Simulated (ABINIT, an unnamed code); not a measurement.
# Quasiparticle gap of TaAgO3 (Pm-3m) in ABINIT, part 2 of 3

Wanted: ground state, empty states, screening and self-energy for TaAgO3 (Pm-3m).

ABINIT 10.8.3.22 (patched build); PBEsol and many-body steps on it, plane waves. Known limits of the many-body steps: not at the basis limit; d shell near the gap, gap tends to lie low; no spin-orbit coupling; coarse k mesh.

So far. Step 2 (Ground state): The gap is indirect, with the least direct gap 0.58 eV higher.

## Step 3: Bands along the symmetry lines

Level of this step: DFT, PBEsol, plane waves, norm-conserving pseudopotentials (ABINIT).

Levels along a band path, at the cheap level, show where the edges lie and whether the meshes to come will hold them.

Input file run.abi:

```
acell 3*1.0 Angstrom
rprim 
  3.999370000000 0.000000000000 0.000000000000
  0.000000000000 3.999370000000 0.000000000000
  0.000000000000 0.000000000000 3.999370000000
ntypat 3
znucl 73 47 8
natom 5
typat 1 2 3 3 3
xred 
  0.000000000000 0.000000000000 0.000000000000
  0.500000000000 0.500000000000 0.500000000000
  0.000000000000 0.000000000000 0.500000000000
  0.000000000000 0.500000000000 0.000000000000
  0.500000000000 0.000000000000 0.000000000000
pp_dirpath "pseudos"
pseudos "Ta.upf, Ag.upf, O.upf"
ecut 37
iscf -2
irdden 1
kptopt 0
nkpt 50
kpt 
  0.00000000 0.00000000 0.00000000
  0.00000000 0.06250000 0.00000000
  0.00000000 0.12500000 0.00000000
  0.00000000 0.18750000 0.00000000
  0.00000000 0.25000000 0.00000000
  0.00000000 0.31250000 0.00000000
  0.00000000 0.37500000 0.00000000
  0.00000000 0.43750000 0.00000000
  0.00000000 0.50000000 0.00000000
  0.06250000 0.50000000 0.00000000
  0.12500000 0.50000000 0.00000000
  0.18750000 0.50000000 0.00000000
  0.25000000 0.50000000 0.00000000
  0.31250000 0.50000000 0.00000000
  0.37500000 0.50000000 0.00000000
  0.43750000 0.50000000 0.00000000
  0.50000000 0.50000000 0.00000000
  0.43750000 0.43750000 0.00000000
  0.37500000 0.37500000 0.00000000
  0.31250000 0.31250000 0.00000000
  0.25000000 0.25000000 0.00000000
  0.18750000 0.18750000 0.00000000
  0.12500000 0.12500000 0.00000000
  0.06250000 0.06250000 0.00000000
  0.00000000 0.00000000 0.00000000
  0.06250000 0.06250000 0.06250000
  0.12500000 0.12500000 0.12500000
  0.18750000 0.18750000 0.18750000
  0.25000000 0.25000000 0.25000000
  0.31250000 0.31250000 0.31250000
  0.37500000 0.37500000 0.37500000
  0.43750000 0.43750000 0.43750000
  0.50000000 0.50000000 0.50000000
  0.43750000 0.50000000 0.43750000
  0.37500000 0.50000000 0.37500000
  0.31250000 0.50000000 0.31250000
  0.25000000 0.50000000 0.25000000
  0.18750000 0.50000000 0.18750000
  0.12500000 0.50000000 0.12500000
  0.06250000 0.50000000 0.06250000
  0.00000000 0.50000000 0.00000000
  0.50000000 0.50000000 0.50000000
  0.50000000 0.50000000 0.43750000
  0.50000000 0.50000000 0.37500000
  0.50000000 0.50000000 0.31250000
  0.50000000 0.50000000 0.25000000
  0.50000000 0.50000000 0.18750000
  0.50000000 0.50000000 0.12500000
  0.50000000 0.50000000 0.06250000
  0.50000000 0.50000000 0.00000000
istwfk *1
nband 32
nbdbuf 2
tolwfr 1e-08
nstep 40
prtwf 0
prtvol 0
indata_prefix "in"
outdata_prefix "out"
tmpdata_prefix "tmp"
```

Run with:

```console
$ abinit run.abi > log
```

Numbers of over 12 decimals in the logs are rounded to 6 here.

Output:

```text
.Version 10.8.3.22 of ABINIT. v10.8.2 released Aug 2026.

 Symmetries : space group Pm -3 m (#221); Bravais cP (primitive cubic)
[... echo of the input left out ...]
== DATASET  1 ==================================================================
-   mpi_nproc: 1, omp_nthreads: -1 (-1 if OMP is not activated)

--- !DatasetInfo
iteration_state: {dtset: 1, }
dimensions: {natom: 5, nkpt: 50, mband: 32, nsppol: 1, nspinor: 1, nspden: 1, mpw: 4697, }
cutoff_energies: {ecut:  37.0, pawecutdg:  -1.0, }
electrons: {nelect:   5.00000000E+01, charge:   0.00000000E+00, occopt:   1.00000000E+00, tsmear:   1.00000000E-02, }

 Real(R)+Recip(G) space primitive vectors, cartesian coordinates (Bohr,Bohr^-1):
 R(1)=  7.5577140  0.0000000  0.0000000  G(1)=  0.1323151  0.0000000  0.0000000
 R(2)=  0.0000000  7.5577140  0.0000000  G(2)=  0.0000000  0.1323151  0.0000000
 R(3)=  0.0000000  0.0000000  7.5577140  G(3)=  0.0000000  0.0000000  0.1323151
 Unit cell volume ucvol=  4.3168937E+02 bohr^3
 Angles (23,13,12)=  9.00000000E+01  9.00000000E+01  9.00000000E+01 degrees

 getcut: wavevector=  0.0000  0.0000  0.0000  ngfft=  45  45  45
         ecut(hartree)=     37.000   => boxcut(ratio)=   2.12616

--- Pseudopotential description ------------------------------------------------
- Ta Generated using ONCVPSP code by D. R. Hamann
- 73.00000  13.00000  180301                  znucl, zion, pspdat
12 -116133 3 -1 1432                          pspcod,pspxc,lmax,lloc,mmax
     nproj     2     2     2     2
  pspatm : epsatm=   21.70780620
         --- l  ekb(1:nproj) -->
             0   11.480337    1.447149
             1    5.630373    0.817168
             2    1.844704    0.232364
[...]
pspatm: atomic psp has been read  and splines computed

- Ag Generated using ONCVPSP code by D. R. Hamann
- 47.00000  19.00000  180301                  znucl, zion, pspdat
12 -116133 2 -1 1538                          pspcod,pspxc,lmax,lloc,mmax
     nproj     2     2     2     0
  pspatm : epsatm=   27.64581140
         --- l  ekb(1:nproj) -->
[...]
pspatm: atomic psp has been read  and splines computed

- O Generated using ONCVPSP code by D. R. Hamann
-  8.00000   6.00000  180301                  znucl, zion, pspdat
12 -116133 2 -1 936                           pspcod,pspxc,lmax,lloc,mmax
     nproj     2     2     1     0
  pspatm : epsatm=    6.22910120
         --- l  ekb(1:nproj) -->
[...]
2   -1.335834
 pspatm: atomic psp has been read  and splines computed

--------------------------------------------------------------------------------

================================================================================
 prteigrs : about to open file out_EIG
 Non-SCF case, kpt    1 (  0.00000  0.00000  0.00000), residuals and eigenvalues=
  6.54E-09  3.33E-09  1.74E-09  5.32E-09  6.28E-09  3.05E-09  3.55E-09  5.34E-09
[...]
Non-SCF case, kpt   49 (  0.50000  0.50000  0.06250), residuals and eigenvalues=
[...]
5.2350E-01  5.2350E-01
 Non-SCF case, kpt   50 (  0.50000  0.50000  0.00000), residuals and eigenvalues=
[...]
1.4814E-01  1.6626E-01  1.7311E-01  1.7632E-01  2.0218E-01  2.0218E-01
  2.2261E-01  3.9502E-01  3.9502E-01  4.1111E-01  4.4684E-01  4.9360E-01
  5.2155E-01  5.2155E-01

--- !ResultsGS
iteration_state: {dtset: 1, }
comment   : Summary of ground state results
lattice_vectors:
- [  7.5577140,   0.0000000,   0.0000000, ]
- [  0.0000000,   7.5577140,   0.0000000, ]
- [  0.0000000,   0.0000000,   7.5577140, ]
lattice_lengths: [   7.55771,    7.55771,    7.55771, ]
lattice_angles: [ 90.000,  90.000,  90.000, ] # degrees, (23, 13, 12)
lattice_volume:   4.3168937E+02
convergence: {deltae:  0.000E+00, res2:  0.000E+00, residm:  9.993E-09, diffor:  0.000E+00, }
etotal    :  -2.69555367E+02
entropy   :   0.00000000E+00
fermie    :   2.22611329E-01
cartesian_stress_tensor: null
pressure_GPa: null
xred      :
- [  0.0000E+00,   0.0000E+00,   0.0000E+00, Ta]
- [  5.0000E-01,   5.0000E-01,   5.0000E-01, Ag]
- [  0.0000E+00,   0.0000E+00,   5.0000E-01,  O]
- [  0.0000E+00,   5.0000E-01,   0.0000E+00,  O]
- [  5.0000E-01,   0.0000E+00,   0.0000E+00,  O]
cartesian_forces: null
force_length_stats: {min: null, max: null, mean: null, }

 Integrated electronic density in atomic spheres:
 ------------------------------------------------
 Atom  Sphere_radius  Integrated_density
[...]
================================================================================

 ----iterations are completed or convergence reached----

 Mean square residual over all n,k,spin=   51.145E-10; max=  99.932E-10
 reduced coordinates (array xred) for    5 atoms
[...]
0.000000000000      0.500000000000      0.000000000000
       0.500000000000      0.000000000000      0.000000000000

 cartesian coordinates (angstrom) at end:
    1      0.000000     0.000000     0.000000
    2      1.999685     1.999685     1.999685
    3      0.000000     0.000000     1.999685
    4      0.000000     1.999685     0.000000
    5      1.999685     0.000000     0.000000
 length scales=  1.889726125908  1.889726125908  1.889726125908 bohr
              =  1.000000000000  1.000000000000  1.000000000000 angstroms
 prteigrs : about to open file out_EIG
 Eigenvalues (hartree) for nkpt=  50  k points:
 kpt#   1, nband= 32, wtk=  1.00000, kpt=  0.0000  0.0000  0.0000 (reduced coord)
[...]
kpt#   2, nband= 32, wtk=  1.00000, kpt=  0.0000  0.0625  0.0000 (reduced coord)
[...]
kpt#   3, nband= 32, wtk=  1.00000, kpt=  0.0000  0.1250  0.0000 (reduced coord)
[...]
kpt#  49, nband= 32, wtk=  1.00000, kpt=  0.5000  0.5000  0.0625 (reduced coord)
[...]
kpt#  50, nband= 32, wtk=  1.00000, kpt=  0.5000  0.5000  0.0000 (reduced coord)
[...]
0.13867    0.13867    0.14814    0.16626    0.17311    0.17632    0.20218    0.20218
   0.22261    0.39502    0.39502    0.41111    0.44684    0.49360    0.52155    0.52155

== END DATASET(S) ==============================================================
================================================================================

 -outvars: echo values of variables after computation  --------
            nband          32
             nkpt          50
          spgroup         221
 [... the other variables as echoed above ...]

 Calculation completed.
```

This step gave:

- gap: 1.588 eV
- k of the valence top: 0.5, 0.5, 0
- k of the conduction bottom: 0, 0, 0
- least direct gap: 2.171 eV

The gap is 1.588 eV, as in the run before at this level.

The electronic bands at the labelled points (eV, zero at the top of the highest filled band):

```csv
point,band 22,band 23,band 24,band 25,band 26,band 27,band 28,band 29
Γ,-1.37,-1.12,-1.12,-1.12,1.59,2.16,2.16,2.16
halfway,-1.43,-0.59,-0.58,-0.58,2.08,2.88,3.45,3.45
X,-1.36,-0.24,-0.17,-0.17,2.00,4.63,4.63,4.83
halfway,-0.97,-0.75,-0.45,-0.28,3.42,4.66,4.71,5.41
M,-1.26,-0.56,-0.56,0.00,4.69,4.69,5.13,6.10
halfway,-1.07,-0.70,-0.63,-0.54,3.38,3.44,3.49,4.54
Γ,-1.37,-1.12,-1.12,-1.12,1.59,2.16,2.16,2.16
halfway,-1.21,-0.88,-0.21,-0.21,3.41,4.33,4.33,4.75
R,-1.26,-0.33,-0.33,-0.33,3.32,6.04,6.04,6.04
halfway,-1.07,-0.41,-0.34,-0.25,4.15,4.46,5.20,5.32
X,-1.36,-0.24,-0.17,-0.17,2.00,4.63,4.63,4.83
jump to R,-1.26,-0.33,-0.33,-0.33,3.32,6.04,6.04,6.04
halfway,-1.25,-0.36,-0.36,-0.15,4.13,5.20,5.20,6.07
M,-1.26,-0.56,-0.56,0.00,4.69,4.69,5.13,6.10
```

## Step 4: Empty states on the mesh, 2×2×2 mesh, 60 bands

The sums over transitions need many empty states on a uniform mesh; this step solves for them.

Input file run.abi:

```
acell 3*1.0 Angstrom
rprim 
  3.999370000000 0.000000000000 0.000000000000
  0.000000000000 3.999370000000 0.000000000000
  0.000000000000 0.000000000000 3.999370000000
ntypat 3
znucl 73 47 8
natom 5
typat 1 2 3 3 3
xred 
  0.000000000000 0.000000000000 0.000000000000
  0.500000000000 0.500000000000 0.500000000000
  0.000000000000 0.000000000000 0.500000000000
  0.000000000000 0.500000000000 0.000000000000
  0.500000000000 0.000000000000 0.000000000000
pp_dirpath "pseudos"
pseudos "Ta.upf, Ag.upf, O.upf"
ecut 37
ngkpt 2 2 2
nshiftk 1
shiftk 0 0 0
kptopt 1
chksymbreak 0
iscf -2
irdden 1
istwfk *1
nband 60
nbdbuf 4
tolwfr 1e-09
nstep 60
prtvol 0
indata_prefix "in"
outdata_prefix "out"
tmpdata_prefix "tmp"
```

Run with:

```console
$ abinit run.abi > log
```

Output:

```text
.Version 10.8.3.22 of ABINIT. v10.8.2 released Aug 2026.

 Symmetries : space group Pm -3 m (#221); Bravais cP (primitive cubic)
[... echo of the input left out ...]
== DATASET  1 ==================================================================
-   mpi_nproc: 1, omp_nthreads: -1 (-1 if OMP is not activated)

--- !DatasetInfo
iteration_state: {dtset: 1, }
dimensions: {natom: 5, nkpt: 4, mband: 60, nsppol: 1, nspinor: 1, nspden: 1, mpw: 4697, }
cutoff_energies: {ecut:  37.0, pawecutdg:  -1.0, }
electrons: {nelect:   5.00000000E+01, charge:   0.00000000E+00, occopt:   1.00000000E+00, tsmear:   1.00000000E-02, }

 Real(R)+Recip(G) space primitive vectors, cartesian coordinates (Bohr,Bohr^-1):
 R(1)=  7.5577140  0.0000000  0.0000000  G(1)=  0.1323151  0.0000000  0.0000000
 R(2)=  0.0000000  7.5577140  0.0000000  G(2)=  0.0000000  0.1323151  0.0000000
 R(3)=  0.0000000  0.0000000  7.5577140  G(3)=  0.0000000  0.0000000  0.1323151
 Unit cell volume ucvol=  4.3168937E+02 bohr^3
 Angles (23,13,12)=  9.00000000E+01  9.00000000E+01  9.00000000E+01 degrees

 getcut: wavevector=  0.0000  0.0000  0.0000  ngfft=  45  45  45
         ecut(hartree)=     37.000   => boxcut(ratio)=   2.12616

--- Pseudopotential description ------------------------------------------------
- Ta Generated using ONCVPSP code by D. R. Hamann
- 73.00000  13.00000  180301                  znucl, zion, pspdat
12 -116133 3 -1 1432                          pspcod,pspxc,lmax,lloc,mmax
     nproj     2     2     2     2
  pspatm : epsatm=   21.70780620
         --- l  ekb(1:nproj) -->
             0   11.480337    1.447149
             1    5.630373    0.817168
             2    1.844704    0.232364
[...]
pspatm: atomic psp has been read  and splines computed

- Ag Generated using ONCVPSP code by D. R. Hamann
- 47.00000  19.00000  180301                  znucl, zion, pspdat
12 -116133 2 -1 1538                          pspcod,pspxc,lmax,lloc,mmax
     nproj     2     2     2     0
  pspatm : epsatm=   27.64581140
         --- l  ekb(1:nproj) -->
[...]
pspatm: atomic psp has been read  and splines computed

- O Generated using ONCVPSP code by D. R. Hamann
-  8.00000   6.00000  180301                  znucl, zion, pspdat
12 -116133 2 -1 936                           pspcod,pspxc,lmax,lloc,mmax
     nproj     2     2     1     0
  pspatm : epsatm=    6.22910120
         --- l  ekb(1:nproj) -->
[...]
2   -1.335834
 pspatm: atomic psp has been read  and splines computed

--------------------------------------------------------------------------------

================================================================================
 prteigrs : about to open file out_EIG
 Non-SCF case, kpt    1 (  0.00000  0.00000  0.00000), residuals and eigenvalues=
  7.38E-10  7.44E-10  1.76E-10  4.68E-10  6.42E-10  1.51E-10  2.06E-10  4.30E-10
  4.82E-10  2.03E-10  5.57E-10  2.70E-10  2.87E-10  9.11E-10  1.59E-10  4.04E-10
  2.19E-10  2.47E-10  3.96E-10  2.60E-10  4.46E-10  7.30E-10  1.25E-10  2.16E-10
[...]
4.56E-08  9.03E-07  2.25E-06  1.19E-03
 -3.0455E+00 -2.2732E+00 -1.7063E+00 -1.7063E+00 -1.7063E+00 -1.0413E+00
 -1.0413E+00 -1.0413E+00 -4.3258E-01 -4.0214E-01 -4.0214E-01  1.0850E-01
  1.0850E-01  1.0850E-01  1.6158E-01  1.6158E-01  1.6477E-01  1.6477E-01
[...]
1.2083E+00  1.2083E+00  1.2083E+00  1.3581E+00  1.3581E+00  1.3581E+00
  1.4061E+00  1.4061E+00  1.4744E+00  1.4744E+00  1.4745E+00  1.5215E+00
 prteigrs : prtvol=0 or 1, do not print more k-points.

--- !ResultsGS
iteration_state: {dtset: 1, }
comment   : Summary of ground state results
lattice_vectors:
- [  7.5577140,   0.0000000,   0.0000000, ]
- [  0.0000000,   7.5577140,   0.0000000, ]
- [  0.0000000,   0.0000000,   7.5577140, ]
lattice_lengths: [   7.55771,    7.55771,    7.55771, ]
lattice_angles: [ 90.000,  90.000,  90.000, ] # degrees, (23, 13, 12)
lattice_volume:   4.3168937E+02
convergence: {deltae:  0.000E+00, res2:  0.000E+00, residm:  9.992E-10, diffor:  0.000E+00, }
etotal    :  -2.69555367E+02
entropy   :   0.00000000E+00
fermie    :   2.22611329E-01
cartesian_stress_tensor: null
pressure_GPa: null
xred      :
- [  0.0000E+00,   0.0000E+00,   0.0000E+00, Ta]
- [  5.0000E-01,   5.0000E-01,   5.0000E-01, Ag]
- [  0.0000E+00,   0.0000E+00,   5.0000E-01,  O]
- [  0.0000E+00,   5.0000E-01,   0.0000E+00,  O]
- [  5.0000E-01,   0.0000E+00,   0.0000E+00,  O]
cartesian_forces: null
force_length_stats: {min: null, max: null, mean: null, }

 Integrated electronic density in atomic spheres:
 ------------------------------------------------
 Atom  Sphere_radius  Integrated_density
[...]
================================================================================

 ----iterations are completed or convergence reached----

 Mean square residual over all n,k,spin=   45.765E-11; max=  99.924E-11
 reduced coordinates (array xred) for    5 atoms
[...]
0.000000000000      0.500000000000      0.000000000000
       0.500000000000      0.000000000000      0.000000000000

 cartesian coordinates (angstrom) at end:
    1      0.000000     0.000000     0.000000
    2      1.999685     1.999685     1.999685
    3      0.000000     0.000000     1.999685
    4      0.000000     1.999685     0.000000
    5      1.999685     0.000000     0.000000
 length scales=  1.889726125908  1.889726125908  1.889726125908 bohr
              =  1.000000000000  1.000000000000  1.000000000000 angstroms
 prteigrs : about to open file out_EIG
 Eigenvalues (hartree) for nkpt=   4  k points:
 kpt#   1, nband= 60, wtk=  0.12500, kpt=  0.0000  0.0000  0.0000 (reduced coord)
[...]
0.96620    0.99070    0.99070    0.99070    1.03324    1.03324    1.03324    1.09181
   1.20828    1.20828    1.20828    1.35813    1.35813    1.35813    1.40613    1.40613
   1.47445    1.47445    1.47445    1.52150
 prteigrs : prtvol=0 or 1, do not print more k-points.

== END DATASET(S) ==============================================================
================================================================================

 -outvars: echo values of variables after computation  --------
            nband          60
             nkpt           4
          spgroup         221
 [... the other variables as echoed above ...]

 Calculation completed.
```

This step gave:

* gap: 1.588 eV
* k of the valence top: 0.5, 0.5, 0
* k of the conduction bottom: 0, 0, 0
* least direct gap: 2.171 eV
* k points computed: 4
* lowest point of the top converged band, above the valence top: 30.73 eV

On this mesh the gap is 1.588 eV.

## Step 5: Screening, 2×2×2 mesh, 56 bands, screening to 98 eV

The RPA dielectric matrix is built and inverted for each q.

This step: RPA screening on PBEsol, plane waves, norm-conserving pseudopotentials.

Edit run.abi of step 4 so:

```diff
@@ -23,10 +23,11 @@
 chksymbreak 0
-iscf -2
-irdden 1
 istwfk *1
-nband 60
-nbdbuf 4
-tolwfr 1e-09
-nstep 60
-prtvol 0
+occopt 1
+irdwfk 1
+optdriver 3
+nband 56
+ecuteps 3.6
+inclvkb 2
+awtr 1
+symchi 1
 indata_prefix "in"
```

Run with:

```console
$ abinit run.abi > log
```

Output:

```text
.Version 10.8.3.22 of ABINIT. v10.8.2 released Aug 2026.

 Symmetries : space group Pm -3 m (#221); Bravais cP (primitive cubic)
[... echo of the input left out ...]
== DATASET  1 ==================================================================
-   mpi_nproc: 1, omp_nthreads: -1 (-1 if OMP is not activated)

--- !DatasetInfo
iteration_state: {dtset: 1, }
dimensions: {natom: 5, nkpt: 4, mband: 56, nsppol: 1, nspinor: 1, nspden: 1, mpw: 4697, }
cutoff_energies: {ecut:  37.0, pawecutdg:  -1.0, }
electrons: {nelect:   5.00000000E+01, charge:   0.00000000E+00, occopt:   1.00000000E+00, tsmear:   1.00000000E-02, }

 SCREENING: Calculation of the susceptibility and dielectric matrices

 Based on a program developped by R.W. Godby, V. Olevano, G. Onida, and L. Reining.
 Incorporated in ABINIT by V. Olevano, G.-M. Rignanese, and M. Torrent.
.Using double precision arithmetic ; gwpc =  8

[... cell and pseudopotentials left out ...]
--------------------------------------------------------------------------------

 ==== K-mesh for the wavefunctions ====
 Number of points in the irreducible wedge :     4
[... list of points left out ...]
 Together with 48 symmetry operations and time-reversal symmetry
 yields     8 points in the full Brillouin Zone.

 ==== Q-mesh for the screening function ====
 Number of points in the irreducible wedge :     4
[... list of points left out ...]
 Together with 48 symmetry operations and time-reversal symmetry
 yields     8 points in the full Brillouin Zone.

 setmesh: FFT mesh size selected  =    27x   27x   27
          total number of points  =        19683

 vcoul_init : cutoff-mode = AUXILIARY_FUNCTION
 q-points for optical limit:   1
     1)      0.000010    0.000020    0.000030

- screening: taking advantage of time-reversal symmetry
- Maximum band index for partially occupied states nbvw = 25
- Remaining bands to be divided among processors   nbcw = 31
- Number of bands treated by each node ~31

 Number of electrons calculated from density =   50.0000; Expected =   50.0000
 average of density, n =  0.115824
 r_s =    1.2726
 omega_plasma =   32.8288 [eV]

 calculating chi0 at frequencies [eV] :
  1    0.000000E+00    0.000000E+00
  2    0.000000E+00    3.282879E+01

--------------------------------------------------------------------------------
  q-point number  1        q = ( 0.000000, 0.000000, 0.000000) [r.l.u.]
--------------------------------------------------------------------------------
[... chi0 elements left out ...]
 For q-point:  0.000010 0.000020 0.000030
  dielectric constant =  11.7078
  dielectric constant without local fields =  12.1325

  Average fulfillment of the sum rule on Im[epsilon] for q-point    1 :     28.42  [%]
[... wings left out ...]
  q-point number  2        q = ( 0.500000, 0.000000, 0.000000) [r.l.u.]
--------------------------------------------------------------------------------
[... chi0 elements left out ...]
  Average fulfillment of the sum rule on Im[epsilon] for q-point    2 :     39.18  [%]

 [... 2 further q-points ...]
```

Numbers from this step:

```yaml
eps_infinity_with_local_fields_on_this_mesh_along_the_program_s_q_direction: 11.71
the_same_without_local_fields: 12.13
plasma_frequency: 32.83 eV
plane_waves_in_the_screening_matrix: 147
```

Local fields lower ε∞ by 4 %. On a Γ-centred mesh this coarse the value itself is usually too large, while a short band sum pulls it down.

(Part 2 of 3 ends here.)

[Paths, hosts, dates, memory and timing lines, banners, echoed tables and standing remarks are left out of the program output.]

[Logs are printed without paths, hosts, clocks, repeated set-up lines and the standing remarks that a program may print on its own settings, such as how far it seeks lower states.]

[Runs of the session that timed out or met a known fault of the program may be left out.]

[Hosts, paths, dates, database ids (printed as entryN), source tags and the programs' standing remarks are cut or masked in the printed files.]

[G0W0 gaps are taken among the corrected bands and points alone; a level outside them can change the order at an edge.]

[Where the unnamed code stands beside ABINIT at settings called matched, ABINIT's density can come from a denser mesh and the files from another edition; pairs whose starting gaps differed by over 0.03 eV were left out, so agreement reads better than it is.]
